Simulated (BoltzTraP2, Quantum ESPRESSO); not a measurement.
# Carriers in GaSb, part 2 of 5

How do electrons and holes move in GaSb? Find the band edges, their curvature and the transport coefficients against doping.

Quantum ESPRESSO 7.5; DFT PBE, scalar-relativistic, plane waves, PseudoDojo norm-conserving pseudopotentials.

So far. Step 2 (A first look on a coarse mesh): The cell starts compressed (2.4 GPa), and the mesh shows no gap.

The database entry behind the starting cell differs from later determinations by our own check (about 0.4 % long), so it need not match the best structure at ambient conditions.

### 3. Ground state

The self-consistent density of the unstrained cell, on which its band runs build.

File scf.in:

```
&control
   calculation = 'scf'
   prefix = 'x'
   outdir = './tmp'
   pseudo_dir = './pseudo'
   tprnfor = .true.
   tstress = .true.
/
&system
   ibrav = 0
   nat = 2
   ntyp = 2
   ecutwfc = 80.0
   occupations = 'smearing'
   smearing = 'mv'
   degauss = 0.02
/
&electrons
   conv_thr = 1.0d-12
   mixing_beta = 0.7
   electron_maxstep = 100
/
ATOMIC_SPECIES
 Ga     69.7230  Ga.upf
 Sb    121.7600  Sb.upf
CELL_PARAMETERS angstrom
     0.000000000    3.059000000    3.059000000
     3.059000000    0.000000000    3.059000000
     3.059000000    3.059000000    0.000000000
ATOMIC_POSITIONS crystal
 Ga     0.000000000   0.000000000   0.000000000
 Sb     0.750000000   0.750000000   0.750000000
K_POINTS automatic
 10 10 10 0 0 0
```

Started as:

```sh
OMP_NUM_THREADS=1 mpirun -n 8 pw.x -nk 8 -in scf.in > scf.out
```

Output:

```text
[banner, memory and clock lines left out]
Program PWSCF v.7.5

     Message from routine setup:
     using ibrav=0 with symmetry is DISCOURAGED, use correct ibrav instead

     G-vector sticks info

     bravais-lattice index     =            0
     lattice parameter (alat)  =       8.1751  a.u.
     unit-cell volume          =     386.3359 (a.u.)^3
     number of atoms/cell      =            2
     number of atomic types    =            2
     number of electrons       =        28.00
     number of Kohn-Sham states=           18
     kinetic-energy cutoff     =      80.0000  Ry
     charge density cutoff     =     320.0000  Ry
     scf convergence threshold =      1.0E-12
     mixing beta               =       0.7000
     number of iterations used =            8  plain     mixing
     Exchange-correlation= PBE
                           (   1   4   3   4   0   0   0)

     celldm(1)=   8.175105  celldm(2)=   0.000000  celldm(3)=   0.000000
     celldm(4)=   0.000000  celldm(5)=   0.000000  celldm(6)=   0.000000

     crystal axes: (cart. coord. in units of alat)
               a(1) = (   0.000000   0.707107   0.707107 )
               a(2) = (   0.707107   0.000000   0.707107 )
               a(3) = (   0.707107   0.707107   0.000000 )

     reciprocal axes: (cart. coord. in units 2 pi/alat)
               b(1) = ( -0.707107  0.707107  0.707107 )
               b(2) = (  0.707107 -0.707107  0.707107 )
               b(3) = (  0.707107  0.707107 -0.707107 )

     PseudoPot. # 1 for Ga read from file:
     ./pseudo/Ga.upf
     Pseudo is Norm-conserving + core correction, Zval = 13.0
     Using radial grid of 1902 points,  6 beta functions with:
                l(1) =   0
                l(2) =   0
                l(3) =   1
                l(4) =   1
                l(5) =   2
                l(6) =   2

     PseudoPot. # 2 for Sb read from file:
     ./pseudo/Sb.upf
     Pseudo is Norm-conserving + core correction, Zval = 15.0
     Using radial grid of 1434 points,  6 beta functions with:
                l(1) =   0
                l(2) =   0
                l(3) =   1
                l(4) =   1
                l(5) =   2
                l(6) =   2

     atomic species   valence    mass     pseudopotential
     Ga               13.00    69.72300     Ga( 1.00)
     Sb               15.00   121.76000     Sb( 1.00)

     24 Sym. Ops. (no inversion) found

   Cartesian axes

     site n.     atom                  positions (alat units)
         1        Ga     tau(   1) = (   0.0000000   0.0000000   0.0000000  )
         2        Sb     tau(   2) = (   1.0606602   1.0606602   1.0606602  )

     number of k points=    47  Marzari-Vanderbilt smearing, width (Ry)=  0.0200
                       cart. coord. in units 2pi/alat
        k(    1) = (   0.0000000   0.0000000   0.0000000), wk =   0.0020000
        k(    2) = (   0.0707107   0.0707107  -0.0707107), wk =   0.0160000
        k(    3) = (   0.1414214   0.1414214  -0.1414214), wk =   0.0160000
        k(    4) = (   0.2121320   0.2121320  -0.2121320), wk =   0.0160000
        k(    5) = (   0.2828427   0.2828427  -0.2828427), wk =   0.0160000
        k(    6) = (  -0.3535534  -0.3535534   0.3535534), wk =   0.0080000
        k(    7) = (   0.1414214  -0.0000000   0.0000000), wk =   0.0120000
        k(    8) = (   0.2121320   0.0707107  -0.0707107), wk =   0.0480000
        k(    9) = (   0.2828427   0.1414214  -0.1414214), wk =   0.0480000
        k(   10) = (   0.3535534   0.2121320  -0.2121320), wk =   0.0480000
        k(   11) = (  -0.2828427  -0.4242641   0.4242641), wk =   0.0480000
        k(   12) = (  -0.2121320  -0.3535534   0.3535534), wk =   0.0480000
        k(   13) = (  -0.1414214  -0.2828427   0.2828427), wk =   0.0480000
        k(   14) = (  -0.0707107  -0.2121320   0.2121320), wk =   0.0480000
        k(   15) = (   0.0000000  -0.1414214   0.1414214), wk =   0.0240000
        k(   16) = (   0.2828427  -0.0000000   0.0000000), wk =   0.0120000
[...]
k(   40) = (   0.0000000  -0.2828427   0.4242641), wk =   0.0480000
        k(   41) = (  -0.1414214  -0.5656854   0.7071068), wk =   0.0480000
        k(   42) = (  -0.0707107  -0.4949747   0.6363961), wk =   0.0960000
        k(   43) = (   0.0000000  -0.4242641   0.5656854), wk =   0.0480000
        k(   44) = (  -0.7071068   0.1414214   0.0000000), wk =   0.0240000
        k(   45) = (  -0.1414214  -0.4242641   0.7071068), wk =   0.0480000
        k(   46) = (  -0.0707107  -0.3535534   0.6363961), wk =   0.0480000
        k(   47) = (  -0.7071068   0.2828427   0.0000000), wk =   0.0240000

     Dense  grid:    37461 G-vectors     FFT dimensions: (  48,  48,  48)

     Initial potential from superposition of free atoms

     starting charge      27.9968, renormalised to      28.0000
     Starting wfcs are   18 randomized atomic wfcs

     per-process dynamical memory:    35.3 Mb

     Self-consistent Calculation

     iteration #  1     ecut=    80.00 Ry     beta= 0.70
     Davidson diagonalization with overlap
     ethr =  1.00E-02,  avg # of iterations =  4.1

     Threshold (ethr) on eigenvalues was too large:
     Diagonalizing with lowered threshold

     Davidson diagonalization with overlap
     ethr =  9.01E-05,  avg # of iterations =  3.8

     total energy              =    -334.87556567 Ry
     estimated scf accuracy    <       0.02706725 Ry

     iteration #  2     ecut=    80.00 Ry     beta= 0.70
     Davidson diagonalization with overlap
     ethr =  9.67E-05,  avg # of iterations =  2.0

     total energy              =    -334.87755463 Ry
     estimated scf accuracy    <       0.00241022 Ry

     iteration #  3     ecut=    80.00 Ry     beta= 0.70
     Davidson diagonalization with overlap
     ethr =  8.61E-06,  avg # of iterations =  3.0

     total energy              =    -334.87795616 Ry
     estimated scf accuracy    <       0.00037339 Ry

     iteration #  4     ecut=    80.00 Ry     beta= 0.70
     Davidson diagonalization with overlap
     ethr =  1.33E-06,  avg # of iterations =  3.7

     total energy              =    -334.87804289 Ry
     estimated scf accuracy    <       0.00000674 Ry

     iteration #  5     ecut=    80.00 Ry     beta= 0.70
     Davidson diagonalization with overlap
     ethr =  2.41E-08,  avg # of iterations =  4.0

     total energy              =    -334.87804747 Ry
     estimated scf accuracy    <       0.00000049 Ry

     iteration #  6     ecut=    80.00 Ry     beta= 0.70
     Davidson diagonalization with overlap
     ethr =  1.76E-09,  avg # of iterations =  2.8

[...]
estimated scf accuracy    <          8.9E-12 Ry

     iteration # 10     ecut=    80.00 Ry     beta= 0.70
     Davidson diagonalization with overlap
     ethr =  1.00E-13,  avg # of iterations =  2.0

     total energy              =    -334.87804762 Ry
     estimated scf accuracy    <          1.1E-12 Ry

     iteration # 11     ecut=    80.00 Ry     beta= 0.70
     Davidson diagonalization with overlap
     ethr =  1.00E-13,  avg # of iterations =  1.0

     End of self-consistent calculation

          k = 0.0000 0.0000 0.0000 (  4645 PWs)   bands (ev):

   -20.5051 -20.5051 -20.5051 -20.4870 -20.4870  -6.6975  -6.6975  -6.6975
    -6.6486  -6.6486  -3.1561   8.3211   8.3211   8.3211   8.3606  11.1187
    11.1187  11.1187

          k = 0.0707 0.0707-0.0707 (  4684 PWs)   bands (ev):

   -20.5050 -20.5048 -20.5048 -20.4869 -20.4869  -6.7002  -6.6962  -6.6962
    -6.6488  -6.6488  -3.0535   6.7365   8.1504   8.1504   9.3041  11.3544
    11.3544  11.5097

          k = 0.1414 0.1414-0.1414 (  4696 PWs)   bands (ev):

   -20.5049 -20.5041 -20.5041 -20.4867 -20.4867  -6.7073  -6.6931  -6.6931
    -6.6491  -6.6491  -2.7547   5.0775   7.7987   7.7987   9.2741  11.8087
    11.8087  12.7705

          k = 0.2121 0.2121-0.2121 (  4687 PWs)   bands (ev):

   -20.5047 -20.5033 -20.5033 -20.4865 -20.4865  -6.7160  -6.6896  -6.6896
    -6.6491  -6.6491  -2.2970   3.5845   7.4678   7.4678   9.0039  12.0817
    12.0817  14.3312

          k = 0.2828 0.2828-0.2828 (  4663 PWs)   bands (ev):

   -20.5045 -20.5027 -20.5027 -20.4862 -20.4862  -6.7228  -6.6871  -6.6871
    -6.6488  -6.6488  -1.7923   2.4394   7.2481   7.2481   8.8034  12.1106
    12.1106  14.9409

          k =-0.3536-0.3536 0.3536 (  4664 PWs)   bands (ev):

   -20.5044 -20.5024 -20.5024 -20.4860 -20.4860  -6.7254  -6.6863  -6.6863
    -6.6486  -6.6486  -1.5349   1.9657   7.1722   7.1722   8.7332  12.0902
    12.0902  14.8459

          k = 0.1414-0.0000 0.0000 (  4685 PWs)   bands (ev):

   -20.5054 -20.5045 -20.5045 -20.4871 -20.4867  -6.7025  -6.6950  -6.6950
    -6.6494  -6.6483  -3.0190   6.6738   7.8457   7.8457   9.8300  10.8214
    11.7725  11.7725

          k = 0.2121 0.0707-0.0707 (  4689 PWs)   bands (ev):

   -20.5054 -20.5039 -20.5038 -20.4872 -20.4864  -6.7085  -6.6925  -6.6919
    -6.6504  -6.6482  -2.7844   5.4275   7.4531   7.4877  10.0523  10.9714
    12.3497  12.6156

          k = 0.2828 0.1414-0.1414 (  4679 PWs)   bands (ev):

[...]
12.6919  13.3939

          k = 0.3536 0.2121-0.2121 (  4669 PWs)   bands (ev):

[...]
12.6660  14.2864

          k =-0.2828-0.4243 0.4243 (  4653 PWs)   bands (ev):

[...]
12.4908  15.1338

          k =-0.2121-0.3536 0.3536 (  4656 PWs)   bands (ev):

[...]
12.3253  15.2143

          k =-0.1414-0.2828 0.2828 (  4673 PWs)   bands (ev):

[...]
12.2060  14.2945

          k =-0.0707-0.2121 0.2121 (  4681 PWs)   bands (ev):

[...]
12.0177  13.2699

          k = 0.0000-0.1414 0.1414 (  4679 PWs)   bands (ev):

[...]
11.4627  12.4675

          k = 0.2828-0.0000 0.0000 (  4661 PWs)   bands (ev):

[...]
13.1070  13.1070

          k = 0.3536 0.0707-0.0707 (  4670 PWs)   bands (ev):

[...]
k = 0.4243 0.1414-0.1414 (  4669 PWs)   bands (ev):

[...]
k =-0.2121-0.4950 0.4950 (  4662 PWs)   bands (ev):

[...]
k =-0.1414-0.4243 0.4243 (  4651 PWs)   bands (ev):

[...]
k =-0.0707-0.3536 0.3536 (  4666 PWs)   bands (ev):

[...]
k = 0.0000-0.2828 0.2828 (  4674 PWs)   bands (ev):

[...]
k = 0.4243 0.0000-0.0000 (  4664 PWs)   bands (ev):

[...]
k = 0.4950 0.0707-0.0707 (  4670 PWs)   bands (ev):

[...]
k =-0.1414-0.5657 0.5657 (  4667 PWs)   bands (ev):

[...]
k =-0.0707-0.4950 0.4950 (  4669 PWs)   bands (ev):

[...]
k =-0.0000-0.4243 0.4243 (  4656 PWs)   bands (ev):

[...]
k = 0.5657-0.0000 0.0000 (  4672 PWs)   bands (ev):

[...]
k =-0.0707-0.6364 0.6364 (  4685 PWs)   bands (ev):

[...]
k = 0.0000-0.5657 0.5657 (  4664 PWs)   bands (ev):

[...]
k =-0.7071 0.0000 0.0000 (  4720 PWs)   bands (ev):

[...]
k = 0.2828 0.1414 0.0000 (  4683 PWs)   bands (ev):

[...]
k = 0.3536 0.2121-0.0707 (  4677 PWs)   bands (ev):

[...]
k =-0.2828-0.4243 0.5657 (  4660 PWs)   bands (ev):

[...]
k =-0.2121-0.3536 0.4950 (  4668 PWs)   bands (ev):

[...]
k = 0.4243 0.1414-0.0000 (  4683 PWs)   bands (ev):

[...]
k =-0.2121-0.4950 0.6364 (  4661 PWs)   bands (ev):

[...]
k =-0.1414-0.4243 0.5657 (  4666 PWs)   bands (ev):

[...]
k =-0.0707-0.3536 0.4950 (  4662 PWs)   bands (ev):

[...]
k = 0.0000-0.2828 0.4243 (  4663 PWs)   bands (ev):

[...]
12.7425  14.2499

          k =-0.1414-0.5657 0.7071 (  4658 PWs)   bands (ev):

[...]
14.4650  16.0418

          k =-0.0707-0.4950 0.6364 (  4664 PWs)   bands (ev):

[...]
14.1081  15.4304

          k = 0.0000-0.4243 0.5657 (  4673 PWs)   bands (ev):

[...]
13.7863  13.9943

          k =-0.7071 0.1414 0.0000 (  4666 PWs)   bands (ev):

   -20.5072 -20.5000 -20.4992 -20.4883 -20.4842  -6.7411  -6.6738  -6.6726
    -6.6591  -6.6465  -0.6981   1.5683   5.4475   5.5376   9.9248  10.2185
    15.8261  15.8944

          k =-0.1414-0.4243 0.7071 (  4664 PWs)   bands (ev):

   -20.5050 -20.5022 -20.4998 -20.4874 -20.4851  -6.7349  -6.6798  -6.6761
    -6.6545  -6.6485  -0.9913   1.9951   4.9455   5.7879  11.3854  11.8895
    12.5838  15.1719

          k =-0.0707-0.3536 0.6364 (  4658 PWs)   bands (ev):

   -20.5044 -20.5028 -20.4995 -20.4873 -20.4851  -6.7358  -6.6796  -6.6752
    -6.6539  -6.6492  -0.7904   1.7690   4.8248   5.5919  11.5707  12.2575
    13.2407  13.7305

          k =-0.7071 0.2828 0.0000 (  4666 PWs)   bands (ev):

   -20.5052 -20.5020 -20.4992 -20.4876 -20.4849  -6.7376  -6.6781  -6.6740
    -6.6552  -6.6486  -0.6736   1.6444   5.0436   5.2469  11.4433  11.7487
    13.7523  13.7548

     the Fermi energy is     8.3668 ev

!    total energy              =    -334.87804762 Ry
     estimated scf accuracy    <          2.8E-13 Ry
     smearing contrib. (-TS)   =       0.00022810 Ry
     internal energy E=F+TS    =    -334.87827572 Ry

     The total energy is F=E-TS. E is the sum of the following terms:
     one-electron contribution =    -165.18767565 Ry
     hartree contribution      =     100.97856304 Ry
     xc contribution           =     -87.36948735 Ry
     ewald contribution        =    -183.29967577 Ry

     convergence has been achieved in  11 iterations

     Forces acting on atoms (cartesian axes, Ry/au):

     atom    1 type  1   force =    -0.00000000   -0.00000000    0.00000000
     atom    2 type  2   force =    -0.00000000   -0.00000000    0.00000000

     Total force =     0.000000     Total SCF correction =     0.000000

     Computing stress (Cartesian axis) and pressure

          total   stress  (Ry/bohr**3)                   (kbar)     P=       23.06
   0.00015676   0.00000000   0.00000000           23.06        0.00        0.00
   0.00000000   0.00015676  -0.00000000            0.00       23.06       -0.00
  -0.00000000  -0.00000000   0.00015676           -0.00       -0.00       23.06

     XML data file, charge density, pseudopotentials, collected wavefunctions
```

Run time: 12 s. Hardware: 8 MPI ranks of Arm Neoverse V2, shared host; peak memory 0.09 GiB; 92 s of CPU time.

This step gave:

```
free energy     : -4556.2479 eV
energy per atom : -2278.1240 eV
pressure        : 2.306 GPa
```

The run ends at a pressure of 2.31 GPa.

[end of part 2 of 5]

[Launcher and loader lines and one remark on files are left out of these logs.]

[Logs are printed without paths, hosts, clocks, repeated set-up lines and the standing remarks that a program may print on its own settings, such as how far it seeks lower states.]

[Hosts, paths, dates, database ids (printed as entryN), source tags and the programs' standing remarks are cut or masked in the printed files.]
